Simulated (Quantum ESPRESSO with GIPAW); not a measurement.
# CaHClO: reducing one 1H shielding tensor by hand

A GIPAW calculation (PBEsol, plane-wave PAW, Quantum ESPRESSO with GIPAW in a patched development version; no macroscopic shape term) gives this shielding tensor, in ppm and Cartesian axes, for one H site of CaHClO (atom 7; bound to O; site symmetry 3m):

```
     14.177        0.000        0.000
      0.000       14.177        0.000
      0.000        0.000       24.214
```

The cell is the P6_3mc form of a database entry, atoms relaxed, static and at 0 K.

Shifts follow from reference lines fitted to measured solids with this functional and these files. 1H: δ = (29.71 − σ) / 1.204, zero at TMS, fitted to 11 measured values, from Ca(BH4)2, Ca(OH)2, CsH2PO4, LiBH4, LiH, MgH2, NaH, NaOH and NH4H2PO4, with a scatter of 0.61 ppm r.m.s., with σ taken with the shape term of a sphere (8.4 ppm here). Kinds of site that fitted badly were split off after the misses were seen, so the scatter is that of the points kept.

**Task.** Find the isotropic shielding, the principal values, span and skew, and the reduced anisotropy and asymmetry, and turn them into shifts.

1. The isotropic value is a third of the trace: (14.177 + 14.177 + 24.214) / 3 = 17.52 ppm.

2. Line positions depend to first order on the symmetric part alone, (σ + σᵀ)/2, which here differs from the tensor by rounding at most. Less the isotropic value it is

```
     -3.346        0.000        0.000
      0.000       -3.346        0.000
      0.000        0.000        6.691
```

3. For this traceless matrix D, let p = tr(D²)/6 = 11.19 and q = det(D)/2 = 37.45. With φ = arccos(q / p^(3/2)) / 3 = 0.00°, the eigenvalues are 2√p cos(φ + 120°·m): 6.69, -3.35 and -3.35. So σ11 = 14.18, σ22 = 14.18 and σ33 = 24.21 ppm.

4. Span Ω = σ33 − σ11 = 10.04 ppm. Skew κ = 3(σ_iso − σ22)/Ω = 1.00.

5. In the Haeberlen order, zz is the value farthest from σ_iso (24.21), yy the nearest (14.18). The reduced anisotropy is σ_zz − σ_iso = 6.69 ppm and η = (σ_yy − σ_xx)/(σ_zz − σ_iso) = 0.00. η = 0 and κ = ±1 follow from the axis through the site.

6. On the shift scale δ = (29.71 − σ − 8.44) / 1.204: δ_iso = 3.11 ppm, δ11 = 5.89, δ22 = 5.89, δ33 = -2.45 ppm. From the shielding alone, a static powder pattern of a rigid site has its edges at δ11 and δ33 and its peak at δ22; dipolar couplings among these abundant spins would blur it. The line's scatter, 0.61 ppm, is the least error to expect on δ_iso. The slope was fitted to isotropic values, so its use on principal values is an assumption. The sphere's term is a rough estimate taken as isotropic; its anisotropy can move the principal values by a few ppm, most in hexagonal and trigonal cells, where this build's susceptibility is unreliable.

Wall times in the study that this comes from, which may hold more runs than are used here (PBEsol, CaHClO, 8 atoms, k-mesh 5×5×2, cutoff 55 Ry), all on 4 MPI ranks of Arm Neoverse N1, shared host:

| program | run | wall time |
| --- | --- | --- |
| Quantum ESPRESSO's pw.x | SCF | 1.7 min |
| Quantum ESPRESSO's gipaw.x | NMR shieldings | 7.2 min |

Each time is that of one step. Some steps read the files of earlier runs, which need not all be listed here.

[Banner, clock, file and message-heading lines were taken out of the pw.x and gipaw.x logs.]

[Logs are printed without paths, hosts, clocks, repeated set-up lines and the standing remarks that a program may print on its own settings, such as how far it seeks lower states.]

[Hosts, paths, dates, database ids (printed as entryN), source tags and the programs' standing remarks are cut or masked in the printed files.]

[This study's Quantum ESPRESSO runs used a patched development version (8.0dev).]
